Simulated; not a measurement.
# The hydrogen interstitial H_i (bond centre, by F) in MgF2 (P4_2/mnm) at charge +1

Aim: the structure, spin and electronic states of H_i (bond centre, by F) in MgF2 (P4_2/mnm) with charge +1. The model is a cell of 72 host atoms with 1 H put in.

Calculated with an electronic-structure code; plane-wave PAW DFT, PBEsol; relaxation and single points of a defect supercell at fixed charge in a uniform background.

### 1. The starting structure

The cell holds 73 atoms: 24 Mg, 48 F and 1 H. Cell: a = 9.279 Å, b = 9.279 Å, c = 9.191 Å, α = 90.0°, β = 90.0°, γ = 90.0°. It derives from MgF2 (space group P4_2/mnm). Nearest the centre at fractional (0.326, 0.674, 0.500): H73 at 0.00 Å, Mg25 at 0.99 Å, F28 at 1.00 Å, F27 at 2.24 Å, F35 at 2.24 Å, F33 at 2.24 Å, F29 at 2.24 Å, Mg62 at 2.75 Å. The cell carries charge +1.

Screening for the image-charge correction: ε∞ = (2.03, 2.03, 2.06), ε0 = (5.73, 5.73, 4.84), from a response run on this crystal (DFPT, PBEsol) at that run's own cell.

The cell's shortest repeat is 9.2 Å.

### 2. Relaxing the atoms, PBEsol

Random displacements of about 0.05 Å break the site symmetry at the start, so that the relaxation can reach a distorted minimum if there is one. Forces are taken at one point at (¼, ¼, ¼). The cell holds 1 electron fewer than the neutral one, with a uniform background that keeps it neutral on the whole.

qp1.relax/input.yaml reads:

```yaml
crystal:
  lattice:
    - [9.27873723, 0.0, 0.0]
    - [0.0, 9.27873723, 0.0]
    - [0.0, 0.0, 9.19092355]
  atoms:
    - { symbol: Mg, position: [0.25, 0.25, 0.16666667] }
    - { symbol: Mg, position: [0.0, 0.0, 0.0] }
    - { symbol: F, position: [0.34826869, 0.34826869, 0.0] }
    - { symbol: F, position: [0.40173131, 0.09826869, 0.16666667] }
    - { symbol: F, position: [0.15173131, 0.15173131, 0.0] }
    - { symbol: F, position: [0.09826869, 0.40173131, 0.16666667] }
    - { symbol: Mg, position: [0.25, 0.25, 0.5] }
    - { symbol: Mg, position: [0.0, 0.0, 0.33333333] }
    - { symbol: F, position: [0.34826869, 0.34826869, 0.33333333] }
    - { symbol: F, position: [0.40173131, 0.09826869, 0.5] }
    - { symbol: F, position: [0.15173131, 0.15173131, 0.33333333] }
    - { symbol: F, position: [0.09826869, 0.40173131, 0.5] }
    - { symbol: Mg, position: [0.25, 0.25, 0.83333333] }
    - { symbol: Mg, position: [0.0, 0.0, 0.66666667] }
    - { symbol: F, position: [0.34826869, 0.34826869, 0.66666667] }
    - { symbol: F, position: [0.40173131, 0.09826869, 0.83333333] }
    - { symbol: F, position: [0.15173131, 0.15173131, 0.66666667] }
    - { symbol: F, position: [0.09826869, 0.40173131, 0.83333333] }
    - { symbol: Mg, position: [0.25, 0.75, 0.16666667] }
    - { symbol: Mg, position: [0.0, 0.5, 0.0] }
    - { symbol: F, position: [0.34826869, 0.84826869, 0.0] }
    - { symbol: F, position: [0.40173131, 0.59826869, 0.16666667] }
    - { symbol: F, position: [0.15173131, 0.65173131, 0.0] }
    - { symbol: F, position: [0.09826869, 0.90173131, 0.16666667] }
    - { symbol: Mg, position: [0.25, 0.75, 0.5] }
    - { symbol: Mg, position: [0.0, 0.5, 0.33333333] }
    - { symbol: F, position: [0.34826869, 0.84826869, 0.33333333] }
    - { symbol: F, position: [0.40173131, 0.59826869, 0.5] }
    - { symbol: F, position: [0.15173131, 0.65173131, 0.33333333] }
    - { symbol: F, position: [0.09826869, 0.90173131, 0.5] }
    - { symbol: Mg, position: [0.25, 0.75, 0.83333333] }
    - { symbol: Mg, position: [0.0, 0.5, 0.66666667] }
    - { symbol: F, position: [0.34826869, 0.84826869, 0.66666667] }
    - { symbol: F, position: [0.40173131, 0.59826869, 0.83333333] }
    - { symbol: F, position: [0.15173131, 0.65173131, 0.66666667] }
    - { symbol: F, position: [0.09826869, 0.90173131, 0.83333333] }
    - { symbol: Mg, position: [0.75, 0.25, 0.16666667] }
    - { symbol: Mg, position: [0.5, 0.0, 0.0] }
    - { symbol: F, position: [0.84826869, 0.34826869, 0.0] }
    - { symbol: F, position: [0.90173131, 0.09826869, 0.16666667] }
    - { symbol: F, position: [0.65173131, 0.15173131, 0.0] }
    - { symbol: F, position: [0.59826869, 0.40173131, 0.16666667] }
    - { symbol: Mg, position: [0.75, 0.25, 0.5] }
    - { symbol: Mg, position: [0.5, 0.0, 0.33333333] }
    - { symbol: F, position: [0.84826869, 0.34826869, 0.33333333] }
    - { symbol: F, position: [0.90173131, 0.09826869, 0.5] }
    - { symbol: F, position: [0.65173131, 0.15173131, 0.33333333] }
    - { symbol: F, position: [0.59826869, 0.40173131, 0.5] }
    - { symbol: Mg, position: [0.75, 0.25, 0.83333333] }
    - { symbol: Mg, position: [0.5, 0.0, 0.66666667] }
    - { symbol: F, position: [0.84826869, 0.34826869, 0.66666667] }
    - { symbol: F, position: [0.90173131, 0.09826869, 0.83333333] }
    - { symbol: F, position: [0.65173131, 0.15173131, 0.66666667] }
    - { symbol: F, position: [0.59826869, 0.40173131, 0.83333333] }
    - { symbol: Mg, position: [0.75, 0.75, 0.16666667] }
    - { symbol: Mg, position: [0.5, 0.5, 0.0] }
    - { symbol: F, position: [0.84826869, 0.84826869, 0.0] }
    - { symbol: F, position: [0.90173131, 0.59826869, 0.16666667] }
    - { symbol: F, position: [0.65173131, 0.65173131, 0.0] }
    - { symbol: F, position: [0.59826869, 0.90173131, 0.16666667] }
    - { symbol: Mg, position: [0.75, 0.75, 0.5] }
    - { symbol: Mg, position: [0.5, 0.5, 0.33333333] }
    - { symbol: F, position: [0.84826869, 0.84826869, 0.33333333] }
    - { symbol: F, position: [0.90173131, 0.59826869, 0.5] }
    - { symbol: F, position: [0.65173131, 0.65173131, 0.33333333] }
    - { symbol: F, position: [0.59826869, 0.90173131, 0.5] }
    - { symbol: Mg, position: [0.75, 0.75, 0.83333333] }
    - { symbol: Mg, position: [0.5, 0.5, 0.66666667] }
    - { symbol: F, position: [0.84826869, 0.84826869, 0.66666667] }
    - { symbol: F, position: [0.90173131, 0.59826869, 0.83333333] }
    - { symbol: F, position: [0.65173131, 0.65173131, 0.66666667] }
    - { symbol: F, position: [0.59826869, 0.90173131, 0.83333333] }
    - { symbol: H, position: [0.32573, 0.67427, 0.5] }
  host:
    repeats: [2, 2, 3]
    atoms:
      - { symbol: Mg, position: [0.5, 0.5, 0.5] }
      - { symbol: Mg, position: [0.0, 0.0, 0.0] }
      - { symbol: F, position: [0.69653738, 0.69653738, 0.0] }
      - { symbol: F, position: [0.80346262, 0.19653738, 0.5] }
      - { symbol: F, position: [0.30346262, 0.30346262, 0.0] }
      - { symbol: F, position: [0.19653738, 0.80346262, 0.5] }
total_charge: 1
basis:
  ecutwfc: 420
  xc_grid: 2
hamiltonian:
  xc: pbesol
  pseudopotentials: { kind: paw, paw: { folder: soft_1 }, xc_functional: pbe }
kpoints:
  mp_grid: { grid: [1, 1, 1], shift: [0.25, 0.25, 0.25] }
scf:
  occupations: { method: fixed }
  max_iter: 80
output:
  forces: true
  charged_corrections:
    epsilon: [2.03, 2.03, 2.06]
    static_epsilon: [5.73, 5.73, 4.84]
    defect_position: [0.32573, 0.67427, 0.5]
relax:
  f_tol: 0.02
  max_steps: 80
  random_displacement: { amplitude: 0.05, seed: 8557 }
checkpoint:
  write: "../qp1.relax.run"
  compress: false
  write_wavefunctions: true
  write_every: 100000
```

Launch:

```bash
$ dft run input.yaml --threads 4 --pin off --max-ram 7536MiB --backend cpu --events-out ev --progress --plain --runs-dir out
```

Numbers of over 12 decimals in the logs are rounded to 6 here.

What it wrote:

```text
[... repeated set-up lines and file paths are left out, and long positions are rounded to six places ...]
Engine: dft, aarch64-unknown-linux-gnu
Pseudopotentials: kind: paw
Pseudopotential: Mg, paw, valence charge 10, recommended cutoff 420 eV (normal), soft_1/Mg.paw
Pseudopotential: F, paw, valence charge 7, recommended cutoff 420 eV (normal), soft_1/F.paw
Pseudopotential: H, paw, valence charge 1, recommended cutoff 420 eV (normal), soft_1/H.paw
Functional definition: PBEsol
  exchange = pbesol_x
  correlation = pbesol_c
Crystal: 73 atoms, lattice volume = 791.292 Å³
Basis set: ecut = 420 eV, 15483 PW (Γ), exchange–correlation on 128×128×128 points (8 copies of the dense FFT grid, shifted against one another)
Bands: 361, of which v1, the nominal top of the filled ones, is band 288 counted from 1 (287 counted from 0)
Symmetry: 1 space group operations
k-points: 1
Non-local potential: Mg, projectors of the file, l = 0: 3, l = 1: 2, l = 2: 1
Non-local potential: F, projectors of the file, l = 0: 2, l = 1: 2, l = 2: 1
Non-local potential: H, projectors of the file, l = 0: 2, l = 1: 1
PAW form: soft (Blöchl's): semilocal exchange-correlation on the pseudo side does not see the compensation charge
PAW frozen core: Mg, regenerated for the run's functional, and the local potential with it (the file was generated under x = pbe(κ = 0.804, μ = 0.219515), c = pbe(β = 0.066725))
PAW frozen core: F, regenerated for the run's functional, and the local potential with it (the file was generated under x = pbe(κ = 0.804, μ = 0.219515), c = pbe(β = 0.066725))
PAW one-centre angular grid: Mg, 110 points (default); XC on 64 Gauss nodes
PAW one-centre angular grid: F, 110 points (default); XC on 64 Gauss nodes
PAW one-centre angular grid: H, 110 points (default); XC on 64 Gauss nodes
Initial density: superposition of atomic densities (chi_scale 0.1, normalization cell, long waves kept (reshape's long-wave potential 0.11 eV rms))
Initial wavefunctions: pseudopotential atomic-orbital guess
Functional: x = pbesol(κ = 0.804, μ = 0.123457), c = pbesol(β = 0.046)
SCF iter   1: F=—  HF=-84467.521573 eV  |F-HF|=—  |Δ(HF+E_count)|=         —  Δρ=1.18e-1  dr2=7.55e1  ethr=3.10e-3  ⟨swp⟩=5.0  Hψ=1118  notcnv=0  defer=71
preconditioner: auto → Resta (q_TF=auto, 2.588 Å⁻¹)  ε∞=3.0  [insulator: Δε(μ)=5.142 eV  Ē_g=18.406 eV  n_scr=250 (ndim 8)  ℏωp=25.9 eV  f_vac=0.003  ε∞_Penn≈3.0]
SCF iter   2: F=—  HF=-84444.688346 eV  |F-HF|=—  |Δ(HF+E_count)|=    2.28e1  Δρ=4.99e-2  dr2=1.73e1  ethr=3.10e-3  ⟨swp⟩=4.0  Hψ=656  notcnv=0  defer=69
SCF iter   3: F=—  HF=-84441.105712 eV  |F-HF|=—  |Δ(HF+E_count)|=    3.58e0  Δρ=1.89e-2  dr2=3.04e0  ethr=3.00e-3  ⟨swp⟩=2.0  Hψ=649  notcnv=0  defer=68
SCF iter   4: F=—  HF=-84440.340373 eV  |F-HF|=—  |Δ(HF+E_count)|=   7.65e-1  Δρ=4.27e-3  dr2=1.73e-1  ethr=5.28e-4  ⟨swp⟩=3.0  Hψ=533  notcnv=0  defer=71
SCF iter   5: F=—  HF=-84440.344350 eV  |F-HF|=—  |Δ(HF+E_count)|=   3.98e-3  Δρ=1.45e-3  dr2=1.18e-2  ethr=3.01e-5  ⟨swp⟩=2.0  Hψ=578  notcnv=0  defer=71
SCF iter   6: F=—  HF=-84440.355414 eV  |F-HF|=—  |Δ(HF+E_count)|=   1.11e-2  Δρ=8.95e-4  dr2=3.42e-3  ethr=2.05e-6  ⟨swp⟩=3.0  Hψ=561  notcnv=0  defer=71
SCF iter   7: F=—  HF=-84440.356565 eV  |F-HF|=—  |Δ(HF+E_count)|=   1.15e-3  Δρ=1.59e-4  dr2=1.17e-4  ethr=5.94e-7  ⟨swp⟩=2.0  Hψ=560  notcnv=0  defer=71
SCF iter   8: F=—  HF=-84440.356758 eV  |F-HF|=—  |Δ(HF+E_count)|=   1.93e-4  Δρ=4.97e-5  dr2=1.05e-5  ethr=2.03e-8  ⟨swp⟩=2.0  Hψ=562  notcnv=0  defer=71
SCF iter   9: F=-84440.356762 eV  HF=-84440.356761 eV  |F-HF|=6.40e-7  |Δ(HF+E_count)|=   3.18e-6  Δρ=1.36e-5  dr2=9.84e-7  ethr=1.74e-9  ⟨swp⟩=4.0  Hψ=1007  notcnv=0
SCF 1 converged in 9 iterations: F = -84440.356762 eV  dr2 = 9.84e-7
  greatest PAW one-centre occupation: 1.003 electrons in one spin orbital (limit 2), on the Mg atom at site 24 (counted from 0), in its partial waves of l = 1
relax step   1: F+E_penalty+E_count = -84440.35676187 eV  Δ(F+E_penalty+E_count) = +0.000e0 eV  max|allowed force component| = 1.983e1 eV/Å  Δτ_max = 0.0000 Å  (9 SCF iters, dr2 threshold 1.00e-5 eV, accepted)
[... the SCF cycles and remarks between the steps are left out from here to the last step ...]
relax step   2: F+E_penalty+E_count = -84444.46832639 eV  Δ(F+E_penalty+E_count) = -4.112e0 eV  max|allowed force component| = 1.298e1 eV/Å  Δτ_max = 0.0812 Å  (5 SCF iters, dr2 threshold 1.00e-4 eV, accepted)
relax step   3: F+E_penalty+E_count = -84448.19290083 eV  Δ(F+E_penalty+E_count) = -3.725e0 eV  max|allowed force component| = 4.532e0 eV/Å  Δτ_max = 0.2000 Å  (6 SCF iters, dr2 threshold 1.00e-4 eV, accepted)
relax step   4: F+E_penalty+E_count = -84449.55311092 eV  Δ(F+E_penalty+E_count) = -1.360e0 eV  max|allowed force component| = 1.296e0 eV/Å  Δτ_max = 0.1978 Å  (6 SCF iters, dr2 threshold 1.00e-4 eV, accepted)
relax step   5: F+E_penalty+E_count = -84449.95274021 eV  Δ(F+E_penalty+E_count) = -3.996e-1 eV  max|allowed force component| = 1.003e0 eV/Å  Δτ_max = 0.1976 Å  (6 SCF iters, dr2 threshold 1.00e-4 eV, accepted)
relax step   6: F+E_penalty+E_count = -84450.20100559 eV  Δ(F+E_penalty+E_count) = -2.483e-1 eV  max|allowed force component| = 1.124e0 eV/Å  Δτ_max = 0.1982 Å  (5 SCF iters, dr2 threshold 8.22e-5 eV, accepted)
relax step   7: F+E_penalty+E_count = -84450.47947511 eV  Δ(F+E_penalty+E_count) = -2.785e-1 eV  max|allowed force component| = 1.885e0 eV/Å  Δτ_max = 0.1952 Å  (5 SCF iters, dr2 threshold 1.00e-4 eV, accepted)
relax step   8: F+E_penalty+E_count = -84450.74768796 eV  Δ(F+E_penalty+E_count) = -2.682e-1 eV  max|allowed force component| = 1.434e0 eV/Å  Δτ_max = 0.2000 Å  (5 SCF iters, dr2 threshold 1.00e-4 eV, accepted)
relax step   9: F+E_penalty+E_count = -84450.98213520 eV  Δ(F+E_penalty+E_count) = -2.344e-1 eV  max|allowed force component| = 1.012e0 eV/Å  Δτ_max = 0.1949 Å  (5 SCF iters, dr2 threshold 1.00e-4 eV, accepted)
relax step  10: F+E_penalty+E_count = -84451.18060094 eV  Δ(F+E_penalty+E_count) = -1.985e-1 eV  max|allowed force component| = 4.919e-1 eV/Å  Δτ_max = 0.2000 Å  (5 SCF iters, dr2 threshold 1.00e-4 eV, accepted)
relax step  11: F+E_penalty+E_count = -84451.34280628 eV  Δ(F+E_penalty+E_count) = -1.622e-1 eV  max|allowed force component| = 3.860e-1 eV/Å  Δτ_max = 0.2000 Å  (5 SCF iters, dr2 threshold 5.72e-5 eV, accepted)
relax step  12: F+E_penalty+E_count = -84451.44580726 eV  Δ(F+E_penalty+E_count) = -1.030e-1 eV  max|allowed force component| = 7.076e-2 eV/Å  Δτ_max = 0.1878 Å  (6 SCF iters, dr2 threshold 3.52e-5 eV, accepted)
relax step  13: F+E_penalty+E_count = -84451.44612280 eV  Δ(F+E_penalty+E_count) = -3.155e-4 eV  max|allowed force component| = 8.762e-2 eV/Å  Δτ_max = 0.0170 Å  (7 SCF iters, accepted)
relax step  14: F+E_penalty+E_count = -84451.44717098 eV  Δ(F+E_penalty+E_count) = -1.048e-3 eV  max|allowed force component| = 1.052e-2 eV/Å  Δτ_max = 0.0059 Å  (5 SCF iters, dr2 threshold 4.80e-7 eV, accepted)
iter 1 solved again at ethr=1.70e-11 eV; its pass at ethr=3.10e-3 eV (dr2=9.80e-8 eV) is discarded
SCF iter   1: F=—  HF=-84451.447027 eV  |F-HF|=—  |Δ(HF+E_count)|=         —  Δρ=4.71e-6  dr2=1.00e-7  ethr=1.70e-11  ⟨swp⟩=2.0  Hψ=1118  notcnv=0  defer=69
SCF iter   2: F=—  HF=-84451.447171 eV  |F-HF|=—  |Δ(HF+E_count)|=   1.44e-4  Δρ=1.88e-6  dr2=2.01e-8  ethr=1.70e-11  ⟨swp⟩=3.0  Hψ=1234  notcnv=0
SCF iter   3: F=-84451.447171 eV  HF=-84451.447171 eV  |F-HF|=4.37e-9  |Δ(HF+E_count)|=   6.75e-9  Δρ=9.75e-7  dr2=7.14e-9  ethr=3.50e-12  ⟨swp⟩=2.0  Hψ=847  notcnv=0
SCF 15 converged in 3 iterations: F = -84451.447171 eV  dr2 = 7.14e-9
relax step  15: F+E_penalty+E_count = -84451.44717102 eV  Δ(F+E_penalty+E_count) = -3.874e-8 eV  max|allowed force component| = 1.053e-2 eV/Å  Δτ_max = 0.0000 Å  (3 SCF iters, accepted)
NSCF: frozen V_eff on 1 k-points
the band table was solved once a step of the walk had ended and its energy, with any forces and stress, was formed, with the checks that follow a solve (1501 applications of the Hamiltonian). They found nothing against the state; [...]
SCF converged after 3 iterations
Free energy (F): -84451.447171 eV
Harris-Foulkes:  -84451.447171 eV  (|F-HF|=4.37e-9)
Internal energy: -84451.447171 eV  (E = F + TS)
E sigma→0 (E₀):  -84451.447171 eV
Fermi energy:    2.187293 eV
--- Per-component energies (eV) ---
  E_band       = -9887.376907
  E_kinetic    = 11251.416041
  E_local      = -66294.432076  (includes V_loc(G=0)·N_el)
  E_nonlocal   = 8886.534757
  E_hartree    = 23173.198874
  E_xc         = -4308.755570
  E_vxc        = -5565.394788  (∫ρ·V_xc dr)
  E_paw        = -16474.318127  (= ΣΔE_a)
  E_vpaw       = -4511.927570  (= ΣTr[D̂ρ^β])
  E_aug_tail   = 0.028816  (compensation charges beyond the density's cutoff)
  E_ewald      = -40688.569830
  E_core_change = 3.449944  (= ΣΔE_core)
  E_smearing   = -0.000000  (= −TS)
  E_closure    = 0.000000  (closes the sum)
  E_deformation_potential = 12.871356  (in the stress; not in F)
  Σ components = -84451.447171   (vs F -84451.447171, Δ=0.00e0)
--- Forces (eV/Å), atoms counted from 1 ---
  atom   1  Mg    -0.00267770     0.00278884     0.00039943
  atom   2  Mg    -0.00351544     0.00176059    -0.00013865
  [... 22 atoms left out ...]
  atom  25  Mg     0.00841413    -0.00449904     0.00077584
  [... 1 atom left out ...]
  atom  27  F      0.00419414     0.00035370     0.00211404
  atom  28  F     -0.00029603    -0.01052909     0.00042753
  atom  29  F     -0.00170436    -0.00077809    -0.00070048
  atom  30  F     -0.00778326     0.00751761     0.00018754
  [... 2 atoms left out ...]
  atom  33  F      0.00417103     0.00090529    -0.00182708
  [... 1 atom left out ...]
  atom  35  F     -0.00095692    -0.00016661     0.00048540
  [... 26 atoms left out ...]
  atom  62  Mg     0.00112032     0.00701271     0.00347175
  [... 5 atoms left out ...]
  atom  68  Mg     0.00115874     0.00715350    -0.00387133
  [... 4 atoms left out ...]
  atom  73  H     -0.00702589     0.00000896    -0.00170086
  max |Σ_I F_I| component: 1.32e-5 eV/Å
--- Charged-cell corrections in eV (Makov–Payne, q = +1.000 e, ε = [5.730, 5.730, 4.840]) ---
  F (periodic)     = -84451.447171  (uncorrected; the corrections below are reported, never added to it)
  E_corr1          = +0.406973  (monopole, q²α_M/2ε̄L, of the cell on which ε is isotropic)
  F Makov-Payne    = -84451.040198  (F + E_corr1; no measured alignment; for a localised charge, not one spread in a band: unchecked)
  no potential alignment in this run, which stands beside a crystal: run the host's input off dft write-host-input, and read the two finished runs by dft place-levels (neither reads a slab, a wire or a sheet, whose cell leaves a vacuum)
--- Band table (eV) ---
  k-point 0: bands = ["-68.4633", "-68.4626", "-68.4619", "-68.4612", [... 353 left out ...] "17.8233", "17.8635", "17.8982", "17.9209"]
--- Relaxed structure (15 steps of the walk, 15 accepted, 0 SCFs on fresh bases) ---
  F+E_penalty+E_count = -84451.44717102 eV   max|allowed force component| = 1.053e-2 eV/Å
  atoms:
    - { symbol: Mg, position: [0.246946, 0.251406, 0.165390] }
    - { symbol: Mg, position: [-0.001298, -0.001379, -8.022811862649177e-5] }
    [... 22 atoms left out ...]
    - { symbol: Mg, position: [0.229939, 0.757428, 0.499906] }
    [... 1 atom left out ...]
    - { symbol: F, position: [0.335481, 0.854115, 0.334393] }
    - { symbol: F, position: [0.428632, 0.642968, 0.499934] }
    - { symbol: F, position: [0.155301, 0.644364, 0.335796] }
    - { symbol: F, position: [0.083483, 0.901865, 0.499913] }
    [... 2 atoms left out ...]
    - { symbol: F, position: [0.335481, 0.854111, 0.665435] }
    [... 1 atom left out ...]
    - { symbol: F, position: [0.155286, 0.644365, 0.664027] }
    [... 26 atoms left out ...]
    - { symbol: Mg, position: [0.505174, 0.494637, 0.326086] }
    [... 5 atoms left out ...]
    - { symbol: Mg, position: [0.505168, 0.494635, 0.673747] }
    [... 4 atoms left out ...]
    - { symbol: H, position: [0.497156, 0.748744, 0.499980] }
```

Elapsed: 3.2 min, on 4 threads of Arm Neoverse V1, shared host; peak memory 1.8 GiB; 12 min of CPU time.

Step by step:

```csv
step,energy less that of the first step (eV),largest force component (eV/Å)
1,0.0000,19.8273
2,-4.1116,12.9797
3,-7.8361,4.5323
4,-9.1963,1.2959
5,-9.5960,1.0026
6,-9.8442,1.1236
7,-10.1227,1.8853
8,-10.3909,1.4339
9,-10.6254,1.0118
10,-10.8238,0.4919
11,-10.9860,0.3860
12,-11.0890,0.0708
13,-11.0894,0.0876
14,-11.0904,0.0105
15,-11.0904,0.0105
```

The atoms that moved most (Å, from the sites as typed, ahead of the random displacement, the mean shift of all atoms taken out):

```csv
atom,dx,dy,dz,length
H73,1.595,0.692,0.001,1.739
F66,-0.297,-0.431,0.000,0.523
F28,0.254,0.416,0.000,0.487
Mg25,-0.182,0.070,0.000,0.195
Mg61,0.136,-0.087,0.000,0.162
F30,-0.133,0.002,0.000,0.133
F27,-0.114,0.055,0.010,0.127
F33,-0.114,0.055,-0.011,0.127
```

The largest force component ends at 0.0105 eV/Å, within the tolerance of 0.02 eV/Å. The energy fell by 11.09 eV, counted from the randomly displaced start.

Neighbours of H73 at the end:

```csv
atom,distance (Å)
F28,1.169
F66,1.175
F71,2.347
F65,2.348
F33,2.349
F27,2.350
Mg61,2.479
Mg25,2.481
```

Among the atoms that came to bonding distance: F66–H73 1.18 Å (from 3.29).

(Part 1 of 2 ends here.)

[Logs are printed without paths, hosts, clocks, repeated set-up lines and the standing remarks that a program may print on its own settings, such as how far it seeks lower states.]

[Hosts, paths, dates, database ids (printed as entryN), source tags and the programs' standing remarks are cut or masked in the printed files.]

[A defect's name tells the site on which it was built; relaxed atoms can leave that site.]

[For some hosts the program warned that the k-mesh of the response run may be too coarse for force constants and the static dielectric constant; such warnings are not shown here.]
